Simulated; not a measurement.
# The hydrogen interstitial H_i (antibonding, by C) in CaC2 (C2/m) at charge 0, part 2 of 2

How does the lattice of CaC2 (C2/m) respond to H_i (antibonding, by C) at charge 0, and which states lie at the filling edge? The model is a cell of 54 host atoms with 1 H put in.

Plane-wave PAW DFT, LDA; relaxation and single points of a defect supercell.

So far: Set-up; Geometry, LDA.

## Step 3: Levels and charges at this geometry

Level of this step: plane-wave PAW DFT, LDA; single point of a neutral defect supercell on the structure relaxed with LDA.

The relaxed structure is kept and the sampling changed to a 2×2×2 shifted mesh. This run also reports how far each state near the gap is spread, and the spin density at the nuclei.

The sampling is now a 2×2×2 shifted mesh.

Contents of q0_M1.point/input.yaml:

```yaml
crystal:
  checkpoint: "../q0_M1.relax.run"
  host: checkpoint
basis:
  ecutwfc: 420
  xc_grid: 2
hamiltonian:
  xc: lda
kpoints:
  mp_grid: { grid: [2, 2, 2], shift: [0.5, 0.5, 0.5] }
magnetization:
  spin_polarized: true
  initial_magnetization: 1
  spin_locking: { lock_magnetization: hard }
scf:
  occupations: { method: fermi_dirac, width: 0.01 }
  max_iter: 80
output:
  forces: true
  eigenvalues: true
  charged_corrections:
    epsilon: [[4.48, 0.0, -0.06], [0.0, 3.83, 0.0], [-0.06, 0.0, 4.37]]
    static_epsilon: [[8.66, 0.0, 0.68], [0.0, 8.77, 0.0], [0.68, 0.0, 9.36]]
    defect_position: [0.260479, 0.593812, 0.322585]
  eigenstates: { localisation: true }
  populations: true
  efg: {}
checkpoint:
  write: "../q0_M1.point.run"
  compress: false
  write_wavefunctions: false
  write_every: 100000
```

Launch:

```console
$ dft run input.yaml --threads 4 --pin off --max-ram 6594MiB --backend cpu --events-out ev --progress --plain --runs-dir out
```

Numbers of over 12 decimals in the logs are rounded to 6 here.

The program printed:

```text
[...]
crystal.checkpoint: the structure is that of <dir>, a `relax` run, at its step 14: its result, under lda at a charge of 0 e; 55 atoms read, 0 with a starting moment; no density is read with it (checkpoint.read); crystal.structure_sha256 for this input is
[...]
Crystal: 55 atoms, lattice volume = 810.333 Å³
Basis set: ecut = 420 eV, 15815 PW (Γ), exchange–correlation on 160×160×100 points (8 copies of the dense FFT grid, shifted against one another)
Bands: 218, of which v1, the nominal top of the filled ones, is band 163 counted from 1 (162 counted from 0)
Symmetry: 1 space group operations
[...]
k-points: 4 of 8 (time reversal used)
[...]
Starting moments: Σ|m| = 1 μB on 55 of 55 sites
[...]
SCF iter   1: F=—  HF=-40684.722149 eV  |F-HF|=—  |Δ(HF+E_count)|=         —  Δρ=4.41e-2 (↑4.32e-2 ↓4.41e-2)  dr2=5.33e1  dr2_m=3.01e-2  M=1.000 μB ∫|m|=1.003 μB  β_m=0.30  ethr=3.10e-3  ⟨swp⟩=5.2  Hψ=6620  notcnv=0  defer=296
[...]
SCF iter  12: F=-40665.185974 eV  HF=-40665.185974 eV  |F-HF|=1.44e-9  |Δ(HF+E_count)|=   2.43e-8  Δρ=4.49e-7 (↑4.49e-7 ↓4.34e-7)  dr2=6.82e-9  dr2_m=4.37e-11  M=1.000 μB ∫|m|=1.026 μB  ethr=3.08e-11  ⟨swp⟩=3.0  Hψ=3792  notcnv=0
SCF 1 converged in 12 iterations: F = -40665.185974 eV  dr2 = 6.82e-9
[...]
SCF converged after 12 iterations
[...]
Magnetization: 1.0000 μB (163.0000 up, 162.0000 down)
Absolute magnetization: 1.0284 μB (∫|ρ↑−ρ↓|, with the PAW one-centre terms)
[...]
Per-site moments (μB) at R_I (Å): [(0.00231225, 1.038265), (0.00247205, 1.039153), (0.000698734, 0.515344), [... 52 left out ...]
Free energy (F): -40665.185974 eV
[...]
Internal energy: -40665.185973 eV  (E = F + TS)
E sigma→0 (E₀):  -40665.185974 eV
Fermi energy:    6.822328 (↑ 6.932797, ↓ 5.805922) eV
[...]
--- Forces (eV/Å), atoms counted from 1 ---
  atom   1  Ca    -0.02872822     0.02572412     0.03532579
  atom   2  Ca    -0.00622106     0.03046581    -0.04463598
  [... 7 atoms left out ...]
  atom  10  C      0.10557962    -0.00248024     0.44995239
  atom  11  C     -0.08987819     0.00173004     0.07784626
  atom  12  C      0.08033832     0.00083251    -0.00614667
  [... 1 atom left out ...]
  atom  14  Ca     0.04722675     0.03975592    -0.07590421
  atom  15  C     -0.13328524     0.01087494    -0.06872014
  [... 10 atoms left out ...]
  atom  26  Ca     0.04556278    -0.03628826    -0.07295091
  atom  27  C     -0.13093773    -0.01157872    -0.07238097
  [... 4 atoms left out ...]
  atom  32  Ca     0.05829772    -0.00072073    -0.16341603
  atom  33  C     -0.18712147     0.00233018    -0.30607130
  [... 21 atoms left out ...]
  atom  55  H      0.06243667    -0.00059853    -0.19280067
  max |Σ_I F_I| component: 8.28e-5 eV/Å
--- PAW observables at the nuclei: V_zz in 10²¹ V/m², potentials from the cell's mean, atoms counted from 1 ---
  [... 18 lines on atoms farther from the defect left out ...]
  atom  10  C  V_zz =    -3.278548   η = 0.4693   by run symmetry: allowed
            electrostatic potential = -413.475184 V   contact ρ = 852.454417 e/Å³   contact ρ_s (e/Å³): all electrons +0.302444, valence +0.343941
  atom  11  C  V_zz =    -6.725588   η = 0.0332   by run symmetry: allowed
[...]
atom  12  C  V_zz =    -6.833414   η = 0.0107   by run symmetry: allowed
[...]
atom  14  Ca V_zz =    +2.632777   η = 0.9027   by run symmetry: allowed
[...]
atom  15  C  V_zz =    -6.493005   η = 0.0087   by run symmetry: allowed
[...]
atom  26  Ca V_zz =    +2.636675   η = 0.8983   by run symmetry: allowed
[...]
atom  27  C  V_zz =    -6.493509   η = 0.0086   by run symmetry: allowed
[...]
atom  32  Ca V_zz =    -1.180964   η = 0.8349   by run symmetry: allowed
[...]
atom  33  C  V_zz =    -6.031738   η = 0.3015   by run symmetry: allowed
[...]
atom  55  H  V_zz =    +2.025037   η = 0.0467   by run symmetry: allowed
[...]
--- Band table (eV; the first three rows and the last of 8) ---
[...]
[... further k-points left out ...]
--- Löwdin populations: 55 sites ---
  site symbol       q [e]    m [muB]
     0     Ca      8.3832     0.0002
     1     Ca      8.3822     0.0001
  [... 7 atoms left out ...]
     9      C      4.6118     0.1225
    10      C      4.6995     0.0125
    11      C      4.6804     0.0041
  [... 1 atom left out ...]
    13     Ca      8.3652     0.0040
    14      C      4.6817     0.0004
  [... 10 atoms left out ...]
    25     Ca      8.3652     0.0040
    26      C      4.6815     0.0004
  [... 4 atoms left out ...]
    31     Ca      8.3720     0.0020
    32      C      4.6670     0.3082
  [... 21 atoms left out ...]
    54      H      0.8862     0.0601
  spilling = 0.014248 (of n_electrons = 325.000000)
```

It took 1.9 min on 4 threads of Arm Neoverse V2, shared host; peak memory 3.5 GiB; 7 min of CPU time.

In the SCF lines HF is the Harris–Foulkes energy and dr2 the Hartree energy of the density residual, in eV; the loop may stop once dr2 is under the threshold and the program's other checks hold. Hψ counts applications of the Hamiltonian.

Under LDA at a 2×2×2 shifted mesh the largest force component on this structure is 0.45 eV/Å, so it isn't at rest in these settings.

From eigenstates.tsv, first k-point; energies on the run's zero. The participation number counts the atoms that a state is spread over, of 55; bands count from 0.

```tsv
spin	band	energy (eV)	occupation	participation	largest share on	share
down	156	4.387	1.00	19.6	C48	0.09
down	157	4.461	1.00	31.3	C34	0.06
down	158	4.566	1.00	24.2	C12	0.09
down	159	4.629	1.00	19.1	C35	0.13
down	160	4.629	1.00	23.2	C18	0.08
down	161	4.676	1.00	29.9	C42	0.06
down	162	6.894	0.00	20.7	C33	0.16
down	163	7.131	0.00	49.5	C11	0.03
down	164	7.492	0.00	38.2	C33	0.07
down	165	7.695	0.00	49.3	C42	0.03
down	166	7.827	0.00	46.9	C9	0.04
up	157	4.453	1.00	30.0	C34	0.06
up	158	4.555	1.00	23.7	C12	0.09
up	159	4.616	1.00	21.8	C47	0.07
up	160	4.619	1.00	16.0	C35	0.16
up	161	4.665	1.00	28.8	C42	0.07
up	162	6.682	1.00	12.7	C33	0.22
up	163	7.115	0.00	49.4	C11	0.03
up	164	7.417	0.00	40.7	C33	0.05
up	165	7.681	0.00	49.4	C42	0.03
up	166	7.800	0.00	45.8	C9	0.04
up	167	8.211	0.00	41.3	C33	0.04
```

Under LDA at the first k-point of a 2×2×2 shifted mesh, the highest filled state is spin up, spread over 13 of 55 atoms, and the lowest empty one, 0.21 eV above it, is spin down, spread over 21 of 55 atoms.

Valence electrons by atom (Löwdin), nearest atoms first, with the excess over far atoms of the same element, which can also hold differences between inequivalent host sites (the log counts sites from 0):

```tsv
atom	distance from the centre (Å)	electrons	excess
H55	0.92	0.886	-
C10	1.01	4.612	-0.076
Ca14	2.08	8.365	-0.017
Ca26	2.08	8.365	-0.017
C33	2.29	4.667	-0.021
C11	2.49	4.700	0.012
C12	2.77	4.680	-0.007
C15	3.05	4.682	-0.006
```

The largest moments in the atoms' spheres: C33 0.07, Ca32 0.03, H55 0.02, Ca7 0.02, C10 0.02, Ca14 0.01 μB.

Isotropic hyperfine couplings from the contact spin densities (Fermi contact term with core polarisation, no dipolar part), the largest:

```tsv
atom	isotope	distance from the centre (Å)	contact spin density (e/Å³)	A (MHz)
H55	1H	0.92	0.180	119.1
C10	13C	1.01	0.302	50.4
C33	13C	2.29	0.0469	7.8
C30	13C	4.21	0.0288	4.8
C18	13C	4.21	0.0285	4.7
C17	13C	3.16	0.0186	3.1
C29	13C	3.16	0.0185	3.1
Ca32	43Ca	3.06	-0.0575	2.6
C15	13C	3.05	0.0140	2.3
C27	13C	3.05	0.0138	2.3
```

From the caveats of place-levels on the LDA run of this state at a 2×2×2 shifted mesh, each cut to its opening words:

- charge 0 (1 μB): its displacements don't fall off away from the defect: farther atoms stand 0.02 Å off the host's places

## Step 4: Summary of results

```
charge                                                                 : 0
total moment                                                           : 1.00 μB, locked in the input
energy gained in the first finished relaxation of this state as set up : 2.16 eV, from the start as set up
largest displacement from the places given at the start                : 0.92 Å
neighbours of H55                                                      : C 1.14, C 2.20, Ca 2.29, Ca 2.40, Ca 2.40, C 2.41, C 2.41 Å
highest filled state at the first k-point                              : spin up, spread over 13 of 55 atoms
lowest empty state at the first k-point                                : 0.21 eV above it, spin down, spread over 21 of 55 atoms
```

In words: At charge 0 the cell relaxes by 2.16 eV from its start (a figure that depends in part on that start) in its first finished relaxation; after the last one (LDA) atoms stand up to 0.92 Å from the places given at the start; at the first k-point the highest filled state is spread over 13 of 55 atoms and the lowest empty one lies 0.21 eV above it. place-levels (LDA) holds charge 0 at 1 μB, and puts (+1/0) at 2.17 eV (no change of the lowest state) and (0/−1) at 2.16 eV (with band filling) (no change of the lowest state) above the valence top, with a gap of 1.93 eV. The energy fell by 2.156 eV from the randomly displaced start; against the sites as typed, H55 ends farthest off, by 0.92 Å, once the mean shift is taken out. H55 ends 0.92 Å from where it was put, so the defect's name tells the start alone. Keep in mind: the images are only 7.3 Å apart; LDA makes the gap too small and tends to spread out bound carriers; force components of up to 0.45 eV/Å remain in a run at the final settings.

[Logs are printed without paths, hosts, clocks, repeated set-up lines and the standing remarks that a program may print on its own settings, such as how far it seeks lower states.]

[Hosts, paths, dates, database ids (printed as entryN), source tags and the programs' standing remarks are cut or masked in the printed files.]

[A defect's name tells the site on which it was built; relaxed atoms can leave that site.]

[For some hosts the program warned that the k-mesh of the response run may be too coarse for force constants and the static dielectric constant; such warnings are not shown here.]
